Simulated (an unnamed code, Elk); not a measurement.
## HfS2 (model structure) sheet: optical absorption

Wanted: the polarisability per area and the absorbance of a HfS2 (model structure) sheet. The structure is a model built here, which may or may not match a known phase. The cell is first relaxed with the unnamed code.

Calculated with Elk 11.2.3 (patched build); DFT, PBE, all-electron APW+lo, Dirac cores, scalar-relativistic bands, independent-particle optical response without local fields.

## (1) The structure

The cell holds 3 atoms: 1 Hf and 2 S. Its edges and angles: a = 3.549 Å, b = 3.549 Å, c = 29.615 Å, α = 90.0°, β = 90.0°, γ = 60.0°. All Ti replaced by Hf in a single layer of TiS2. Vacuum lies along c. The height across the vacuum is the one that the program set for its solve, not the one typed.

## (2) Relaxation

Spectra hang on bond lengths, so the cell is first brought to its minimum.

This step: DFT, PBE, plane-wave PAW, default files, scalar-relativistic, relaxation (unnamed code).

Contents of input.yaml:

```yaml
crystal:
  lattice:
    - [3.5494547569, 1.8e-09, 0.0]
    - [1.77486281, 3.0738397936, 0.0]
    - [0.0, 0.0, 18.80506101]
  atoms:
    - { symbol: Hf, position: [0.0, 0.0, 0.50008804] }
    - { symbol: S, position: [0.33278501, 0.33278501, 0.57730387] }
    - { symbol: S, position: [0.66604039, 0.66604039, 0.42269613] }
  periodic: [true, true, false]
kpoints:
  mp_grid: { grid: [7, 7, 1] }
scf:
  occupations: { method: fermi_dirac, width: 0.05 }
hamiltonian:
  xc: pbe
output:
  forces: true
  stress: true
relax:
  f_tol: 0.02
  max_steps: 50
  cell: {}
```

Started as:

```console
$ dft run input.yaml --threads 4 --pin off --max-ram 8192MiB --backend cpu --events-out ev --progress --plain --runs-dir out
```

Numbers of over 12 decimals in the logs are rounded to 6 here.

What it wrote:

```text
Warning: crystal.periodic: the lattice vector that does not repeat stood 0.000° off the slab's normal, 18.805 Å along it as the deck builds it. The run solves the slab on a vector along the normal, 29.615 Å long, with every atom where it was (on the deck's vector they left 15.90 Å outside them, and the widest stretch free of ions among them is 1.46 Å). A fractional position that the run reports is one of the run's ce [...]
crystal.periodic: the lattice vector that does not repeat stood 0.000° off the slab's normal, 18.805 Å along it as the deck builds it. The run solves the slab on a vector along the normal, 29.615 Å long, with every atom where it was (on the deck's vector they left 15.90 Å outside them, and the widest stretch free of ions among them is 1.46 Å). A fractional position that the run reports is one of the run's cell, which [...]
Engine: dft, aarch64-unknown-linux-gnu
Pseudopotentials: kind: paw
Pseudopotential: Hf, paw, valence charge 26, recommended cutoff 420 eV (normal), Hf.paw
Pseudopotential: S, paw, valence charge 6, recommended cutoff 420 eV (normal), S.paw
Functional definition: PBE
  parameter kappa = 0.804
  parameter beta = 0.066725
  exchange = pbe_x(kappa = kappa, mu = beta*pi^2/3)
  correlation = pbe_c(beta = beta)
Crystal: 3 atoms, lattice volume = 323.111 Å³
Basis set: ecut = 420 eV, 6273 PW (Γ), exchange–correlation on 48×48×400 points (8 copies of the dense FFT grid, shifted against one another)
Bands: 23, of which v1, the nominal top of the filled ones, is band 19 counted from 1 (18 counted from 0)
Symmetry: 2 space group operations
Space group: Cm (ITA 8), of the structure as read, at distance tolerance 6.9e-5 Å
k-points: 16 of 49 (time reversal used)
Non-local potential: Hf, projectors of the file, l = 0: 3, l = 1: 2, l = 2: 2, l = 3: 3
Non-local potential: S, projectors of the file, l = 0: 2, l = 1: 2, l = 2: 2
PAW form: soft (Blöchl's): semilocal exchange-correlation on the pseudo side does not see the compensation charge
PAW one-centre angular grid: Hf, 590 points (default); XC on 64 Gauss nodes
PAW one-centre angular grid: S, 110 points (default); XC on 64 Gauss nodes
Initial density: superposition of atomic densities (neutral atoms: chi_scale 0, normalization atom), corrected by the library's trained network
Initial wavefunctions: pseudopotential atomic-orbital guess
Functional: x = pbe(κ = 0.804, μ = 0.219515), c = pbe(β = 0.066725)
SCF iter   1: F=—  HF=-17530.123924 eV  |F-HF|=—  |Δ(HF+E_count)|=         —  Δρ=6.92e-4  dr2=3.11e-3  ethr=1.77e-3  ⟨swp⟩=13.6  Hψ=2831  notcnv=0
preconditioner: auto → Resta (q_TF=auto, 1.910 Å⁻¹)  ε∞=1.9  [insulator: Δε(μ)=1.081 eV  Ē_g=11.773 eV  σ=0.050 eV  W_gap=1.00  n_scr=18 (ndim 8)  ℏωp=11.3 eV  f_vac=0.782  D(μ)=0.00/eV (n_scr^D=0)  ε∞_Penn≈1.9  vacuum switching on, ρ_ref=1.0e-2 e/Å³]
SCF iter   2: F=—  HF=-17530.123988 eV  |F-HF|=—  |Δ(HF+E_count)|=   6.43e-5  Δρ=4.45e-4  dr2=7.60e-4  ethr=8.19e-6  ⟨swp⟩=4.0  Hψ=1277  notcnv=0
SCF iter   3: F=—  HF=-17530.124171 eV  |F-HF|=—  |Δ(HF+E_count)|=   1.83e-4  Δρ=2.05e-4  dr2=1.30e-4  ethr=2.00e-6  ⟨swp⟩=2.8  Hψ=616  notcnv=0
SCF iter   4: F=—  HF=-17530.124393 eV  |F-HF|=—  |Δ(HF+E_count)|=   2.22e-4  Δρ=9.76e-5  dr2=4.33e-5  ethr=3.41e-7  ⟨swp⟩=3.2  Hψ=756  notcnv=0
SCF iter   5: F=—  HF=-17530.124426 eV  |F-HF|=—  |Δ(HF+E_count)|=   3.26e-5  Δρ=3.48e-5  dr2=1.85e-5  ethr=1.14e-7  ⟨swp⟩=3.9  Hψ=834  notcnv=0
SCF iter   6: F=—  HF=-17530.124434 eV  |F-HF|=—  |Δ(HF+E_count)|=   8.51e-6  Δρ=1.47e-5  dr2=9.42e-7  ethr=4.86e-8  ⟨swp⟩=2.5  Hψ=483  notcnv=0
SCF iter   7: F=-17530.124435 eV  HF=-17530.124435 eV  |F-HF|=7.79e-8  |Δ(HF+E_count)|=   6.87e-7  Δρ=6.08e-6  dr2=8.98e-8  ethr=2.63e-10  ⟨swp⟩=5.7  Hψ=2422  notcnv=0
SCF 1 converged in 7 iterations: F = -17530.124435 eV  dr2 = 8.98e-8
  greatest PAW one-centre occupation: 0.999 electrons in one spin orbital (limit 2), on the Hf atom at site 0 (counted from 0), in its partial waves of l = 0
relax step   1: F+E_penalty+E_count = -17530.12443526 eV  Δ(F+E_penalty+E_count) = +0.000e0 eV  max|allowed force component| = 5.073e-1 eV/Å  Δτ_max = 0.0000 Å  P = +4.195 N/m  Ω = 323.111 Å³  fix = [c, alpha, beta]  reactions: c +0.000 N/m; alpha -0.000, beta -0.000 N/m/rad  (7 SCF iters, dr2 threshold 1.00e-7 eV, accepted)
Crystal: 3 atoms, lattice volume = 341.360 Å³
Basis set: ecut = 420 eV, 6543 PW (Γ), exchange–correlation on 48×48×400 points (8 copies of the dense FFT grid, shifted against one another)
Initial density: handed on by an earlier stage of this run
Initial wavefunctions: those handed on with the density
iter 1 solved again at ethr=1.73e-4 eV; its pass at ethr=3.10e-3 eV (dr2=6.57e-2 eV) is discarded
SCF iter   1: F=—  HF=-17530.211779 eV  |F-HF|=—  |Δ(HF+E_count)|=         —  Δρ=2.05e-3  dr2=6.78e-2  ethr=1.73e-4  ⟨swp⟩=2.4  Hψ=2862  notcnv=0
preconditioner: auto → none  [insulator: Δε(μ)=1.323 eV  Ē_g=11.657 eV  σ=0.050 eV  W_gap=1.00  n_scr=16 (ndim 8)  ℏωp=11.0 eV  f_vac=0.782  D(μ)=0.00/eV (n_scr^D=0)  ε∞_Penn≈1.9]
SCF iter   2: F=—  HF=-17530.214816 eV  |F-HF|=—  |Δ(HF+E_count)|=   3.04e-3  Δρ=2.44e-3  dr2=8.67e-2  ethr=1.73e-4  ⟨swp⟩=4.5  Hψ=845  notcnv=0
SCF iter   3: F=—  HF=-17530.196914 eV  |F-HF|=—  |Δ(HF+E_count)|=   1.79e-2  Δρ=4.06e-4  dr2=8.73e-4  ethr=1.73e-4  ⟨swp⟩=3.1  Hψ=654  notcnv=0
SCF iter   4: F=—  HF=-17530.197540 eV  |F-HF|=—  |Δ(HF+E_count)|=   6.26e-4  Δρ=3.99e-4  dr2=5.02e-3  ethr=2.30e-6  ⟨swp⟩=3.8  Hψ=959  notcnv=0
SCF iter   5: F=—  HF=-17530.196987 eV  |F-HF|=—  |Δ(HF+E_count)|=   5.53e-4  Δρ=1.38e-4  dr2=1.55e-4  ethr=2.30e-6  ⟨swp⟩=3.4  Hψ=635  notcnv=0
SCF iter   6: F=—  HF=-17530.196959 eV  |F-HF|=—  |Δ(HF+E_count)|=   2.79e-5  Δρ=3.56e-5  dr2=3.89e-6  ethr=4.07e-7  ⟨swp⟩=3.7  Hψ=775  notcnv=0
SCF iter   7: F=—  HF=-17530.196959 eV  |F-HF|=—  |Δ(HF+E_count)|=   4.14e-7  Δρ=1.79e-5  dr2=5.33e-7  ethr=1.02e-8  ⟨swp⟩=3.0  Hψ=842  notcnv=0
SCF iter   8: F=-17530.196959 eV  HF=-17530.196959 eV  |F-HF|=4.28e-8  |Δ(HF+E_count)|=   1.10e-7  Δρ=6.02e-6  dr2=7.07e-8  ethr=7.89e-10  ⟨swp⟩=6.7  Hψ=1936  notcnv=0
SCF 2 converged in 8 iterations: F = -17530.196959 eV  dr2 = 7.07e-8
relax step   2: F+E_penalty+E_count = -17530.19695931 eV  Δ(F+E_penalty+E_count) = -7.252e-2 eV  max|allowed force component| = 2.185e-1 eV/Å  Δτ_max = 0.0132 Å  P = -0.352 N/m  Ω = 341.360 Å³  energy of the carried Pulay correction = -5.472e-4 eV  fix = [c, alpha, beta]  reactions: c -0.000 N/m; alpha +0.000, beta +0.000 N/m/rad  (8 SCF iters, dr2 threshold 3.00e-7 eV, accepted)
Crystal: 3 atoms, lattice volume = 345.082 Å³
Basis set: ecut = 420 eV, 6687 PW (Γ), exchange–correlation on 48×48×400 points (8 copies of the dense FFT grid, shifted against one another)
iter 1 solved again at ethr=1.47e-5 eV; its pass at ethr=3.10e-3 eV (dr2=5.59e-3 eV) is discarded
SCF iter   1: F=—  HF=-17530.199896 eV  |F-HF|=—  |Δ(HF+E_count)|=         —  Δρ=8.38e-4  dr2=6.02e-3  ethr=1.47e-5  ⟨swp⟩=3.1  Hψ=2806  notcnv=0
preconditioner: auto → none  [insulator: Δε(μ)=1.395 eV  Ē_g=11.672 eV  σ=0.050 eV  W_gap=1.00  n_scr=16 (ndim 8)  ℏωp=10.9 eV  f_vac=0.784  D(μ)=0.00/eV (n_scr^D=0)  ε∞_Penn≈1.9]
SCF iter   2: F=—  HF=-17530.199700 eV  |F-HF|=—  |Δ(HF+E_count)|=   1.96e-4  Δρ=6.53e-4  dr2=5.52e-3  ethr=1.47e-5  ⟨swp⟩=3.2  Hψ=782  notcnv=0
SCF iter   3: F=—  HF=-17530.198522 eV  |F-HF|=—  |Δ(HF+E_count)|=   1.18e-3  Δρ=2.54e-4  dr2=2.34e-4  ethr=1.45e-5  ⟨swp⟩=2.4  Hψ=520  notcnv=0
SCF iter   4: F=—  HF=-17530.198625 eV  |F-HF|=—  |Δ(HF+E_count)|=   1.03e-4  Δρ=1.37e-4  dr2=5.36e-4  ethr=6.16e-7  ⟨swp⟩=3.5  Hψ=827  notcnv=0
SCF iter   5: F=—  HF=-17530.198561 eV  |F-HF|=—  |Δ(HF+E_count)|=   6.38e-5  Δρ=4.93e-5  dr2=9.34e-6  ethr=6.16e-7  ⟨swp⟩=2.6  Hψ=479  notcnv=0
SCF iter   6: F=—  HF=-17530.198562 eV  |F-HF|=—  |Δ(HF+E_count)|=   1.33e-6  Δρ=2.39e-5  dr2=2.04e-6  ethr=2.46e-8  ⟨swp⟩=3.2  Hψ=875  notcnv=0
SCF iter   7: F=—  HF=-17530.198560 eV  |F-HF|=—  |Δ(HF+E_count)|=   2.15e-6  Δρ=7.70e-6  dr2=2.45e-7  ethr=7.89e-10  ⟨swp⟩=5.6  Hψ=2350  notcnv=0
SCF iter   8: F=-17530.198560 eV  HF=-17530.198560 eV  |F-HF|=2.52e-9  |Δ(HF+E_count)|=   1.99e-7  Δρ=1.14e-6  dr2=3.64e-9  ethr=6.46e-10  ⟨swp⟩=5.3  Hψ=1588  notcnv=0
SCF 3 converged in 8 iterations: F = -17530.198560 eV  dr2 = 3.64e-9
relax step   3: F+E_penalty+E_count = -17530.19855976 eV  Δ(F+E_penalty+E_count) = -1.600e-3 eV  max|allowed force component| = 1.222e-1 eV/Å  Δτ_max = 0.0382 Å  P = -0.096 N/m  Ω = 345.082 Å³  energy of the carried Pulay correction = -6.551e-4 eV  fix = [c, alpha, beta]  reactions: c -0.000 N/m; alpha +0.000, beta +0.000 N/m/rad  (8 SCF iters, dr2 threshold 3.00e-7 eV, accepted)
[...]
relax step   4: F+E_penalty+E_count = -17530.20104661 eV  Δ(F+E_penalty+E_count) = -2.487e-3 eV  max|allowed force component| = 7.850e-3 eV/Å  Δτ_max = 0.0164 Å  P = +0.002 N/m  Ω = 342.402 Å³  energy of the carried Pulay correction = -5.775e-4 eV  fix = [c, alpha, beta]  reactions: c +0.000 N/m; alpha -0.000, beta -0.000 N/m/rad  (7 SCF iters, dr2 threshold 3.00e-7 eV, accepted)
Basis set: ecut = 420 eV, 6591 PW (Γ), exchange–correlation on 50×50×400 points (8 copies of the dense FFT grid, shifted against one another)
Initial wavefunctions: pseudopotential atomic-orbital guess (no wavefunctions were taken with the density)
iter 1 solved again at ethr=7.87e-8 eV; its pass at ethr=3.10e-3 eV (dr2=2.99e-5 eV) is discarded
SCF iter   1: F=—  HF=-17530.201670 eV  |F-HF|=—  |Δ(HF+E_count)|=         —  Δρ=2.68e-5  dr2=3.28e-7  ethr=7.87e-8  ⟨swp⟩=6.4  Hψ=4682  notcnv=0
preconditioner: auto → none  [insulator: Δε(μ)=1.346 eV  Ē_g=11.672 eV  σ=0.050 eV  W_gap=1.00  n_scr=16 (ndim 8)  ℏωp=11.0 eV  f_vac=0.782  D(μ)=0.00/eV (n_scr^D=0)  ε∞_Penn≈1.9]
SCF iter   2: F=—  HF=-17530.201653 eV  |F-HF|=—  |Δ(HF+E_count)|=   1.71e-5  Δρ=1.63e-5  dr2=4.59e-7  ethr=8.64e-10  ⟨swp⟩=3.7  Hψ=1026  notcnv=0
SCF iter   3: F=—  HF=-17530.201654 eV  |F-HF|=—  |Δ(HF+E_count)|=   1.28e-6  Δρ=8.95e-6  dr2=2.12e-7  ethr=8.64e-10  ⟨swp⟩=2.5  Hψ=728  notcnv=0
SCF iter   4: F=—  HF=-17530.201655 eV  |F-HF|=—  |Δ(HF+E_count)|=   7.87e-7  Δρ=5.38e-6  dr2=2.00e-7  ethr=5.59e-10  ⟨swp⟩=2.9  Hψ=628  notcnv=0
SCF iter   5: F=—  HF=-17530.201655 eV  |F-HF|=—  |Δ(HF+E_count)|=   3.23e-7  Δρ=3.41e-6  dr2=6.05e-8  ethr=5.27e-10  ⟨swp⟩=2.4  Hψ=481  notcnv=0
SCF iter   6: F=—  HF=-17530.201655 eV  |F-HF|=—  |Δ(HF+E_count)|=   1.65e-7  Δρ=2.00e-6  dr2=1.28e-8  ethr=1.59e-10  ⟨swp⟩=2.8  Hψ=574  notcnv=0
SCF iter   7: F=—  HF=-17530.201655 eV  |F-HF|=—  |Δ(HF+E_count)|=   1.26e-7  Δρ=6.06e-7  dr2=4.78e-10  ethr=3.38e-11  ⟨swp⟩=2.8  Hψ=641  notcnv=0
SCF iter   8: F=-17530.201655 eV  HF=-17530.201655 eV  |F-HF|=2.74e-9  |Δ(HF+E_count)|=   2.85e-8  Δρ=1.22e-7  dr2=1.41e-11  ethr=1.00e-12  ⟨swp⟩=8.8  Hψ=3124  notcnv=0
SCF 5 converged in 8 iterations: F = -17530.201655 eV  dr2 = 1.41e-11
relax step   5: F+E_penalty+E_count = -17530.20165549 eV  Δ(F+E_penalty+E_count) = -6.089e-4 eV  max|allowed force component| = 7.485e-3 eV/Å  Δτ_max = 0.0000 Å  P = +0.004 N/m  Ω = 342.402 Å³  fix = [c, alpha, beta]  reactions: c +0.000 N/m; alpha -0.000, beta -0.000 N/m/rad  stress off target by 4.17e-3 N/m on what of the cell is left free  SCF on the basis re-selected at this cell (its energy is not comparable with the rows above)  (8 SCF iters)
basis re-selected at this cell: Δ(F+E_penalty+E_count) = -6.089e-4 eV, ΔP = +0.002 N/m vs the last step (what re-selecting the basis moved, of the pressure what is left beyond the Pulay correction that the steps carried, after the strain that the cell walked since its last selection, with what the two solves' SCF thresholds leave and, on support functions, any second-order correction that the steps lacked; it is no measure of the basis error at this ecutwfc). The dense FFT grid was sized anew with the basis: this SCF ran on 25×25×200 points, the steps before it on 24×24×200, so part of this shift can come from that change (see relax.cell in the input reference). [rest of the remark cut]
SCF converged after 8 iterations
Free energy (F): -17530.201655 eV
Harris-Foulkes:  -17530.201655 eV  (|F-HF|=2.74e-9)
Internal energy: -17530.201655 eV  (E = F + TS)
E sigma→0 (E₀):  -17530.201655 eV
Entropy (-TS):   -0.000000 eV (-0.000 meV/atom)
Fermi energy:    -5.763269 eV
--- Per-component energies (eV) ---
  E_band       = -791.607766
  E_kinetic    = 633.015978
  E_local      = -77680.351177  (includes V_loc(G=0)·N_el)
  E_nonlocal   = -1187.015415
  E_hartree    = 38233.573118
  E_xc         = -493.553859
  E_vxc        = -440.028406  (∫ρ·V_xc dr)
  E_paw        = -8127.188656  (= ΣΔE_a)
  E_vpaw       = 1415.625094  (= ΣTr[D̂ρ^β])
  E_aug_tail   = 0.000002  (compensation charges beyond the density's cutoff)
  E_ewald      = 31091.318356
  E_smearing   = -0.000000  (= −TS)
  E_closure    = 0.000000  (closes the sum)
  Σ components = -17530.201655   (vs F -17530.201655, Δ=0.00e0)
--- Forces (eV/Å), atoms counted from 1 ---
  atom   1  Hf    -0.00158637    -0.00091585    -0.00021681
  atom   2  S      0.00082525     0.00047644     0.00748478
  atom   3  S      0.00076120     0.00043946    -0.00726785
  max |Σ_I F_I| component: 1.16e-7 eV/Å
--- 2D stress c σ (N/m, compression-positive) ---
        0.004144       0.000046      -0.000000
        0.000046       0.004091      -0.000000
       -0.000000      -0.000000       0.000000
  P = ½ c Tr σ = 0.0041 N/m
--- Relaxed structure (4 steps of the walk, 4 accepted, 1 SCFs on fresh bases) ---
  F+E_penalty+E_count = -17530.20165549 eV   max|allowed force component| = 7.485e-3 eV/Å   (the final SCF, on the basis selected at the relaxed cell)
  cell:  # Å, volume = 342.4023 Å³
    - [3.653831, -8.080173456672245e-5, 0]
    - [1.826985, 3.164271, 0]
    - [0, 0, 29.614816]
  atoms:
    - { symbol: Hf, position: [-0.000334019, -0.000334019, 0.317513] }
    - { symbol: S, position: [0.332912, 0.332912, 0.366288] }
    - { symbol: S, position: [0.666247, 0.666247, 0.268738] }
```

The job ended after 15 s (4 threads of Arm Neoverse V2, shared host; peak memory 0.66 GiB; 45 s of CPU time).

With the open boundary the program solves in a cell lengthened to 29.6 Å along the normal; volumes below are of that cell.

Relaxation path:

```csv
step,energy less that of the first step (eV),largest force component (eV/Å),volume (Å³)
1,0.0000,0.5073,323.11
2,-0.0725,0.2185,341.36
3,-0.0741,0.1222,345.08
4,-0.0766,0.0078,342.40
5*,-0.0772,0.0075,342.40
```

Relaxation steps marked * repeat the geometry before them on a plane-wave basis chosen anew for their cell, so energy and pressure can jump there.

The run keeps the 2 symmetry operations that it works with, so distortions that break them were not tested.

```csv
cell as run,before,after,change
a (Å),3.549,3.654,+2.9 %
b (Å),3.549,3.654,+2.9 %
```

Final coordinates:

```xyz
3
Lattice="3.6538 -0.0001 0.0000 1.8270 3.1643 0.0000 0.0000 0.0000 29.6148" Properties=species:S:1:pos:R:3
Hf   -0.0018   -0.0011    9.4031
S     1.8246    1.0534   10.8475
S     3.6516    2.1081    7.9586
```

The relaxation ends with a largest force component of 0.0075 eV/Å.

(Part 1 of 2 ends here.)

[Machine, clock and banner lines and Python warnings are left out of the logs.]

[Logs are printed without paths, hosts, clocks, repeated set-up lines and the standing remarks that a program may print on its own settings, such as how far it seeks lower states.]

[Hosts, paths, dates, database ids (printed as entryN), source tags and the programs' standing remarks are cut or masked in the printed files.]
